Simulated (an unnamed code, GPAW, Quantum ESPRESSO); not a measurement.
# Bands by layer and vacuum level of monolayer T-VS2, part 6 of 8

Aim: the bands that angle-resolved photoemission would see on monolayer T-VS2, and the vacuum level.

unnamed code, Quantum ESPRESSO 7.5 and GPAW 26.7.0; DFT, PBEsol, plane-wave PAW, default files, scalar-relativistic (the session's first sound run).

So far. Step 3 (Bands by layer): The largest force component on a free atom is 0.047 eV/Å, a little over the usual target of 0.03 eV/Å. At the Fermi level the DOS is 1.95 states/eV a cell, and on the broadened curves V 3d holds 75 % of the total there. Step 4 (With spin–orbit coupling): Of the bands kept, 4 cross the Fermi level on this path (spinor bands, one electron each).

### 8. Quantum ESPRESSO: bands

Level of this step: DFT, PBEsol, plane waves, ultrasoft GBRV pseudopotentials, scalar-relativistic (Quantum ESPRESSO).

The bands are solved at chosen points on the fixed potential, and their plane-wave coefficients give each state's share by layer.

File bands.in:

```
&control
  calculation = 'bands'
  prefix = 'pes'
  outdir = './tmp'
  pseudo_dir = './pp'
  verbosity = 'high'
/
&system
  ibrav = 0
  nat = 3
  ntyp = 2
  ecutwfc = 40.0
  ecutrho = 200.0
  occupations = 'smearing'
  nbnd = 21
  smearing = 'fd'
  degauss = 0.00367
  nspin = 2
  starting_magnetization(2) = 0.154
/
&electrons
  conv_thr = 3e-09
  mixing_beta = 0.3
  electron_maxstep = 120
  mixing_mode = 'local-TF'
  diago_full_acc = .true.
/
ATOMIC_SPECIES
S 32.0600 s_pbesol_v1.4.uspp.F.UPF
V 50.9415 v_pbesol_v1.4.uspp.F.UPF
CELL_PARAMETERS angstrom
 3.268549883 0.000000000 0.000000000
 -1.634274942 2.830647232 0.000000000
 0.000000000 0.000000000 17.846142240
ATOMIC_POSITIONS crystal
S 0.333333333 0.666666667 0.579028046
V 0.666666667 0.333333333 0.500000000
S -0.000000000 -0.000000000 0.420971954
K_POINTS crystal
48
 0.33333333 0.33333333 0.00000000 1
 0.31666667 0.31666667 0.00000000 1
 0.30000000 0.30000000 0.00000000 1
 0.28333333 0.28333333 0.00000000 1
 0.26666667 0.26666667 0.00000000 1
 0.25000000 0.25000000 0.00000000 1
 ! [... 40 more points ...]
 0.36666667 0.26666667 0.00000000 1
 0.35000000 0.30000000 0.00000000 1
```

Run with:

```sh
> OMP_NUM_THREADS=1 mpirun -n 4 pw.x -nk 4 -in bands.in > bands.out
```

The log of the run:

```text
[banner, memory and clock lines left out]
Program PWSCF v.7.5 starts

          URL

     Atomic positions and unit cell read from directory:
     ./tmp/pes.save/

     Message from routine setup:
     using ibrav=0 with symmetry is DISCOURAGED, use correct ibrav instead

     G-vector sticks info

     bravais-lattice index     =            0
     lattice parameter (alat)  =       6.1767  a.u.
     unit-cell volume          =    1114.2479 (a.u.)^3
     number of atoms/cell      =            3
     number of atomic types    =            2
     number of electrons       =        25.00
     number of Kohn-Sham states=           21
     kinetic-energy cutoff     =      40.0000  Ry
     charge density cutoff     =     200.0000  Ry
     Exchange-correlation= SLA  PW   PSX  PSC
                           (   1   4  10   8   0   0   0)

     celldm(1)=   6.176664  celldm(2)=   0.000000  celldm(3)=   0.000000
     celldm(4)=   0.000000  celldm(5)=   0.000000  celldm(6)=   0.000000

     crystal axes: (cart. coord. in units of alat)
               a(1) = (   1.000000   0.000000   0.000000 )
               a(2) = (  -0.500000   0.866025   0.000000 )
               a(3) = (   0.000000   0.000000   5.459957 )

     reciprocal axes: (cart. coord. in units 2 pi/alat)
               b(1) = (  1.000000  0.577350 -0.000000 )
               b(2) = (  0.000000  1.154701  0.000000 )
               b(3) = (  0.000000 -0.000000  0.183152 )

     PseudoPot. # 1 for S  read from file:
     ./pp/s_pbesol_v1.4.uspp.F.UPF
     Pseudo is Ultrasoft + core correction, Zval =  6.0
     Generated by new atomic code, or converted to UPF format
     Using radial grid of  907 points,  6 beta functions with:
                l(1) =   0
                l(2) =   0
                l(3) =   1
                l(4) =   1
                l(5) =   2
                l(6) =   2
     Q(r) pseudized with  8 coefficients,  rinner =    1.300   1.300   1.300
                                                       1.300   1.300

     PseudoPot. # 2 for V  read from file:
     ./pp/v_pbesol_v1.4.uspp.F.UPF
     Pseudo is Ultrasoft + core correction, Zval = 13.0
     Generated by new atomic code, or converted to UPF format
     Using radial grid of  853 points,  6 beta functions with:
                l(1) =   0
                l(2) =   0
                l(3) =   1
                l(4) =   1
                l(5) =   2
                l(6) =   2
     Q(r) pseudized with  8 coefficients,  rinner =    1.100   1.100   1.100
                                                       1.100   1.100

     atomic species   valence    mass     pseudopotential
     S                 6.00    32.06000     S ( 1.00)
     V                13.00    50.94150     V ( 1.00)

     Starting magnetic structure
     atomic species   magnetization
     S               0.000
     V               0.154

     12 Sym. Ops., with inversion, found ( 6 have fractional translation)

                                    s                        frac. trans.

      isym =  1     identity

 cryst.   s( 1) = (     1          0          0      )
                  (     0          1          0      )
                  (     0          0          1      )

 cart.    s( 1) = (  1.0000000 -0.0000000  0.0000000 )
                  (  0.0000000  1.0000000  0.0000000 )
                  (  0.0000000  0.0000000  1.0000000 )

      isym =  2     180 deg rotation - cart. axis [1,0,0]

 cryst.   s( 2) = (     1          0          0      )    f =( -0.3333333 )
                  (    -1         -1          0      )       (  0.3333333 )
                  (     0          0         -1      )       (  0.0000000 )

 cart.    s( 2) = (  1.0000000  0.0000000  0.0000000 )    f =( -0.5000000 )
                  (  0.0000000 -1.0000000  0.0000000 )       (  0.2886751 )
                  (  0.0000000  0.0000000 -1.0000000 )       (  0.0000000 )

      isym =  3     120 deg rotation - cryst. axis [0,0,1]

 cryst.   s( 3) = (     0          1          0      )
                  (    -1         -1          0      )
                  (     0          0          1      )

 cart.    s( 3) = ( -0.5000000 -0.8660254  0.0000000 )
                  (  0.8660254 -0.5000000  0.0000000 )
                  (  0.0000000  0.0000000  1.0000000 )

      isym =  4     120 deg rotation - cryst. axis [0,0,-1]

 cryst.   s( 4) = (    -1         -1          0      )
                  (     1          0          0      )
                  (     0          0          1      )

 cart.    s( 4) = ( -0.5000000  0.8660254  0.0000000 )
                  ( -0.8660254 -0.5000000  0.0000000 )
                  (  0.0000000  0.0000000  1.0000000 )

      isym =  5     180 deg rotation - cryst. axis [0,1,0]

 cryst.   s( 5) = (    -1         -1          0      )    f =( -0.3333333 )
                  (     0          1          0      )       (  0.3333333 )
                  (     0          0         -1      )       (  0.0000000 )

 cart.    s( 5) = ( -0.5000000 -0.8660254  0.0000000 )    f =( -0.5000000 )
                  ( -0.8660254  0.5000000  0.0000000 )       (  0.2886751 )
                  (  0.0000000  0.0000000 -1.0000000 )       (  0.0000000 )

      isym =  6     180 deg rotation - cryst. axis [1,1,0]

 cryst.   s( 6) = (     0          1          0      )    f =( -0.3333333 )
                  (     1          0          0      )       (  0.3333333 )
                  (     0          0         -1      )       (  0.0000000 )

 cart.    s( 6) = ( -0.5000000  0.8660254  0.0000000 )    f =( -0.5000000 )
                  (  0.8660254  0.5000000  0.0000000 )       (  0.2886751 )
                  (  0.0000000  0.0000000 -1.0000000 )       (  0.0000000 )

      isym =  7     inversion

 cryst.   s( 7) = (    -1          0          0      )    f =( -0.3333333 )
                  (     0         -1          0      )       (  0.3333333 )
                  (     0          0         -1      )       (  0.0000000 )

 cart.    s( 7) = ( -1.0000000  0.0000000  0.0000000 )    f =( -0.5000000 )
                  (  0.0000000 -1.0000000  0.0000000 )       (  0.2886751 )
                  (  0.0000000  0.0000000 -1.0000000 )       (  0.0000000 )

      isym =  8     inv. 180 deg rotation - cart. axis [1,0,0]

 cryst.   s( 8) = (    -1          0          0      )
                  (     1          1          0      )
                  (     0          0          1      )

 cart.    s( 8) = ( -1.0000000 -0.0000000  0.0000000 )
                  (  0.0000000  1.0000000  0.0000000 )
                  (  0.0000000  0.0000000  1.0000000 )

      isym =  9     inv. 120 deg rotation - cryst. axis [0,0,1]

 cryst.   s( 9) = (     0         -1          0      )    f =( -0.3333333 )
[...]
k(   45) = (   0.4000000   0.2000000   0.0000000), wk =   0.0208333
        k(   46) = (   0.3833333   0.2333333   0.0000000), wk =   0.0208333
        k(   47) = (   0.3666667   0.2666667   0.0000000), wk =   0.0208333
        k(   48) = (   0.3500000   0.3000000   0.0000000), wk =   0.0208333

     Dense  grid:    53095 G-vectors     FFT dimensions: (  27,  27, 160)

     Smooth grid:    38199 G-vectors     FFT dimensions: (  27,  27, 135)

     Generating pointlists ...
     new r_m :   0.2973 (alat units)  1.8364 (a.u.) for type    1
     new r_m :   0.2973 (alat units)  1.8364 (a.u.) for type    2

     The potential is recalculated from file :
     ./tmp/pes.save/charge-density

     negative rho (up, down):  9.180E-04 1.605E-03
     Starting wfcs are   18 randomized atomic wfcs +    3 random wfcs

     Band Structure Calculation
     Davidson diagonalization with overlap

     Computing kpt #:     1  of    24 on this pool

     Computing kpt #:     2  of    24 on this pool

     Computing kpt #:     3  of    24 on this pool

     Computing kpt #:     4  of    24 on this pool

     Computing kpt #:     5  of    24 on this pool

     Computing kpt #:     6  of    24 on this pool

     Computing kpt #:     7  of    24 on this pool

     Computing kpt #:     8  of    24 on this pool

     Computing kpt #:     9  of    24 on this pool

     Computing kpt #:    10  of    24 on this pool

     Computing kpt #:    11  of    24 on this pool

     Computing kpt #:    12  of    24 on this pool

     Computing kpt #:    13  of    24 on this pool

     Computing kpt #:    14  of    24 on this pool

     Computing kpt #:    15  of    24 on this pool

     Computing kpt #:    16  of    24 on this pool

     Computing kpt #:    17  of    24 on this pool

     Computing kpt #:    18  of    24 on this pool

     Computing kpt #:    19  of    24 on this pool

     Computing kpt #:    20  of    24 on this pool

     Computing kpt #:    21  of    24 on this pool

     Computing kpt #:    22  of    24 on this pool

     Computing kpt #:    23  of    24 on this pool

     Computing kpt #:    24  of    24 on this pool

     ethr =  1.20E-11,  avg # of iterations = 58.7

     End of band structure calculation

 ------ SPIN UP ------------

          k = 0.3333 0.5774 0.0000 (  4776 PWs)   bands (ev):

   -65.9324 -39.9627 -39.9627 -39.7976 -13.1043 -13.1043  -5.8402  -5.8402
    -5.6996  -4.1951  -3.8587  -3.8587  -0.7522  -0.3292  -0.3292   1.5369
     1.5369   6.1879   7.0214   7.0214   8.2890

          k = 0.3167 0.5485 0.0000 (  4760 PWs)   bands (ev):

   -65.9325 -39.9680 -39.9568 -39.7977 -13.1164 -13.1071  -5.9506  -5.8585
    -5.5377  -4.2159  -3.8700  -3.8175  -0.7565  -0.3354  -0.3259   1.3986
     1.6890   6.1928   6.9100   7.0706   8.3849

          k = 0.3000 0.5196 0.0000 (  4770 PWs)   bands (ev):

   -65.9326 -39.9721 -39.9508 -39.7979 -13.1541 -13.1173  -6.0578  -5.8726
    -5.3142  -4.2527  -3.9101  -3.7147  -0.7643  -0.3435  -0.3289   1.2767
     1.8456   6.2158   6.7083   7.1431   8.5987

          k = 0.2833 0.4907 0.0000 (  4756 PWs)   bands (ev):

   -65.9329 -39.9748 -39.9448 -39.7984 -13.2196 -13.1358  -6.1053  -5.8807
    -5.0861  -4.2738  -3.9822  -3.5781  -0.7765  -0.3517  -0.3359   1.1780
     1.9888   6.2623   6.4983   7.2230   8.5165

          k = 0.2667 0.4619 0.0000 (  4764 PWs)   bands (ev):

   -65.9333 -39.9759 -39.9387 -39.7992 -13.3130 -13.1629  -6.0891  -5.8808
    -4.8627  -4.2652  -4.0850  -3.4206  -0.8037  -0.3596  -0.3333   1.1049
     2.1012   6.3205   6.3286   7.2883   8.1255

          k = 0.2500 0.4330 0.0000 (  4748 PWs)   bands (ev):

   -65.9338 -39.9754 -39.9328 -39.8001 -13.4321 -13.1986  -6.0103  -5.8704
    -4.6553  -4.2219  -4.2104  -3.2487  -0.8561  -0.3679  -0.3064   1.0564
     2.1682   6.1899   6.3966   7.2939   7.8099

          k = 0.2333 0.4041 0.0000 (  4758 PWs)   bands (ev):

   -65.9344 -39.9732 -39.9271 -39.8013 -13.5729 -13.2424  -5.8736  -5.8468
    -4.5113  -4.3112  -4.1433  -3.0674  -0.9304  -0.3774  -0.2548   1.0307
     2.1812   6.1026   6.4149   7.2045   7.6242

          k = 0.2167 0.3753 0.0000 (  4754 PWs)   bands (ev):

   -65.9351 -39.9694 -39.9216 -39.8027 -13.7303 -13.2933  -5.8074  -5.6864
    -4.5928  -4.2233  -4.0312  -2.8817  -1.0136  -0.3882  -0.1904   1.0284
     2.1401   6.0356   6.3010   7.1192   7.5052

          k = 0.2000 0.3464 0.0000 (  4750 PWs)   bands (ev):

[...]
2.0528   5.9530   6.0646   6.9906   7.4984

          k = 0.1833 0.3175 0.0000 (  4764 PWs)   bands (ev):

[...]
1.9330   5.7848   5.8261   6.7561   7.4459

          k = 0.1667 0.2887 0.0000 (  4766 PWs)   bands (ev):

[...]
1.7970   5.5040   5.6538   6.4933   7.3560

          k = 0.1500 0.2598 0.0000 (  4764 PWs)   bands (ev):

[...]
1.6628   5.2379   5.4550   6.2366   7.2571

          k = 0.1333 0.2309 0.0000 (  4750 PWs)   bands (ev):

[...]
1.5505   4.9929   5.2499   5.9970   7.1201

          k = 0.1167 0.2021 0.0000 (  4748 PWs)   bands (ev):

[...]
1.6300   4.7718   5.0526   5.7785   6.9410

          k = 0.1000 0.1732 0.0000 (  4739 PWs)   bands (ev):

[...]
1.7824   4.5761   4.8718   5.5828   6.7247

          k = 0.0833 0.1443 0.0000 (  4741 PWs)   bands (ev):

[...]
1.9217   4.4064   4.7128   5.4110   6.4751

[...]
------ SPIN DOWN ----------

[...]
k = 0.4667 0.3464 0.0000 (  4776 PWs)   bands (ev):

[...]
2.6472   5.3517   5.4390   6.8221   7.4565

          k = 0.4500 0.3753 0.0000 (  4774 PWs)   bands (ev):

[...]
2.6055   5.5817   5.6061   7.0952   7.5745

          k = 0.4333 0.4041 0.0000 (  4772 PWs)   bands (ev):

[...]
2.5450   5.7957   5.8338   7.4669   7.7033

          k = 0.4167 0.4330 0.0000 (  4752 PWs)   bands (ev):

[...]
2.4646   5.9762   6.0924   7.6461   7.9058

          k = 0.4000 0.4619 0.0000 (  4746 PWs)   bands (ev):

   -65.3024 -39.3895 -39.3401 -39.1298 -13.2391 -13.1639  -6.4380  -5.6989
    -4.6079  -4.2168  -3.7762  -3.4524  -0.4528   0.1658   0.3402   1.6058
     2.3638   6.1243   6.3546   7.4566   8.3547

          k = 0.3833 0.4907 0.0000 (  4744 PWs)   bands (ev):

   -65.3022 -39.3848 -39.3474 -39.1294 -13.1966 -13.1498  -6.2767  -5.7048
    -4.8899  -4.2203  -3.7918  -3.5480  -0.3232   0.1999   0.2826   1.5728
     2.2437   6.2282   6.6178   7.2875   8.7131

          k = 0.3667 0.5196 0.0000 (  4758 PWs)   bands (ev):

   -65.3021 -39.3797 -39.3547 -39.1291 -13.1601 -13.1378  -6.0969  -5.7159
    -5.1779  -4.2065  -3.7766  -3.6447  -0.2200   0.2192   0.2335   1.6019
     2.1077   6.2858   6.8697   7.1766   8.6510

          k = 0.3500 0.5485 0.0000 (  4768 PWs)   bands (ev):

   -65.3020 -39.3741 -39.3618 -39.1288 -13.1346 -13.1292  -5.9040  -5.7311
    -5.4382  -4.1850  -3.7582  -3.7216  -0.1546   0.2065   0.2216   1.6875
     1.9621   6.3055   7.0729   7.1316   8.3999

     XML data file, pseudopotentials, collected wavefunctions

```

A(k,E), total, spin up over k along the path and E. Zero: Fermi level.

Ten even steps from '_' (0.03 eV⁻¹) to '@' (3.45 eV⁻¹), each cell a mean:
```
++==::....::==++**++--......--==------==--::....::----::==**
----------------::..__________..------..__________..::------
__......::......________________......________________....__
........::::::::::....______....::::::::::::::::::::........
########****++******++--::::++**********++++======++**######
++++++++==--::::::--++%%@@%%++--::......::::----------++++++
........::----========**##**====--::::............----::....
__________......::::==##**##++--::----------------..________
__________..----==**##::..::**##**++==::::------..__________
______..::--::::==++==------====----++**++==------..________
....::--::..::====::............--......--========**--::....
****==::::==++==::..............----::::::::::::::--++******
******####++------====******++==--++==--====++++++++++******
..::--++++====::::----::..::----::::----====------======::..
..----..::==++==--::__________..----==++::............::--..
##++--==++++++++--..__________..--++++==----------------++##
++****++--........----::::::----::....----..........::--++++
__....______________..........__________..--::....::----..__
__________________________________________..::----::..______
____________________________________________________________
____________________________________________________________
____________________________________________________________
```
Columns: k along the path (Å⁻¹) from 0 to 3.03; rows upwards: E (eV) from -7.7 to 2.86.

Peaks of A(k,E) at the labelled points: for each region the eleven nearest the zero at most, each over 6 % of that point's highest, and the highest may be left out; weight and spread sum the levels within three half widths or 0.3 eV, so near peaks share levels. Peaks of the spectral function, the first 40 of 63 rows:

| point | weight on | E (eV) | A (1/eV) | weight near the peak | rms spread of levels (eV) |
| --- | --- | --- | --- | --- | --- |
| K | total | -4.74 | 8.509 | 6 | 0.081 |
| K | total | -2.8 | 6.793 | 6 | 0.184 |
| K | total | 0.72 | 4.855 | 6 | 0.336 |
| K | total | 1.2 | 4.216 | 5 | 0.243 |
| K | total | 2.6 | 4.529 | 4 | 0.139 |
| K | total | 2.78 | 4.501 | 4 | 0.139 |
| K | top | -4.72 | 2.252 | 1.594 | 0.082 |
| K | top | -3.12 | 1.616 | 1.817 | 0.191 |
| K | top | -2.8 | 1.909 | 1.817 | 0.191 |
| K | top | 0.7 | 0.478 | 0.52 | 0.301 |
| K | top | 1.22 | 0.442 | 0.487 | 0.261 |
| K | top | 2.6 | 0.83 | 0.738 | 0.139 |
| K | top | 2.78 | 0.818 | 0.738 | 0.139 |
| K | middle | -4.76 | 1.532 | 1.052 | 0.075 |
| K | middle | -2.8 | 1.838 | 1.273 | 0.105 |
| K | middle | 0.32 | 1.685 | 2.581 | 0.229 |
| K | middle | 0.72 | 3.062 | 3.863 | 0.338 |
| K | middle | 1.2 | 2.671 | 3.197 | 0.242 |
| K | middle | 2.6 | 2.056 | 1.807 | 0.139 |
| K | middle | 2.78 | 2.06 | 1.807 | 0.139 |
| Γ | total | -5.22 | 3.022 | 2 | 0.058 |
| Γ | total | -3.08 | 5.498 | 4 | 0.088 |
| Γ | total | -1.78 | 3.562 | 2 | 0.002 |
| Γ | total | -0.52 | 4.315 | 4 | 0.3 |
| Γ | total | 0.14 | 11 | 8 | 0.181 |
| Γ | top | -5.22 | 0.761 | 0.508 | 0.058 |
| Γ | top | -3.06 | 0.838 | 0.597 | 0.088 |
| Γ | top | -1.78 | 0.98 | 0.578 | 0.002 |
| Γ | top | 0.16 | 2.624 | 1.835 | 0.153 |
| Γ | middle | -5.24 | 1.131 | 0.748 | 0.058 |
| Γ | middle | -3.08 | 2.336 | 1.718 | 0.088 |
| Γ | middle | -1.78 | 0.613 | 0.284 | 0.002 |
| Γ | middle | -0.52 | 2.46 | 2.669 | 0.3 |
| Γ | middle | 0.08 | 3.126 | 2.158 | 0.209 |
| M | total | -5.94 | 3.147 | 2 | 0.049 |
| M | total | -4.72 | 3.417 | 2 | 0.012 |
| M | total | -3.2 | 4.764 | 4 | 0.156 |
| M | total | -2.26 | 3.767 | 2 | 0.014 |
| M | total | -1.48 | 3.724 | 2 | 0.006 |
| M | total | -0.84 | 2.328 | 2 | 0.241 |

Levels are drawn here with a half width of 0.2 eV, so heights of A(k,E) don't compare between steps with other widths.

(Part 6 of 8 ends here.)

[Logs are printed without paths, hosts, clocks, repeated set-up lines and the standing remarks that a program may print on its own settings, such as how far it seeks lower states.]

[Hosts, paths, dates, database ids (printed as entryN), source tags and the programs' standing remarks are cut or masked in the printed files.]

[Maps of the electrostatic potential energy from the unnamed code leave out the sawtooth potential of an applied field or a dipole correction, so their vacuum need not be flat; work functions include it.]
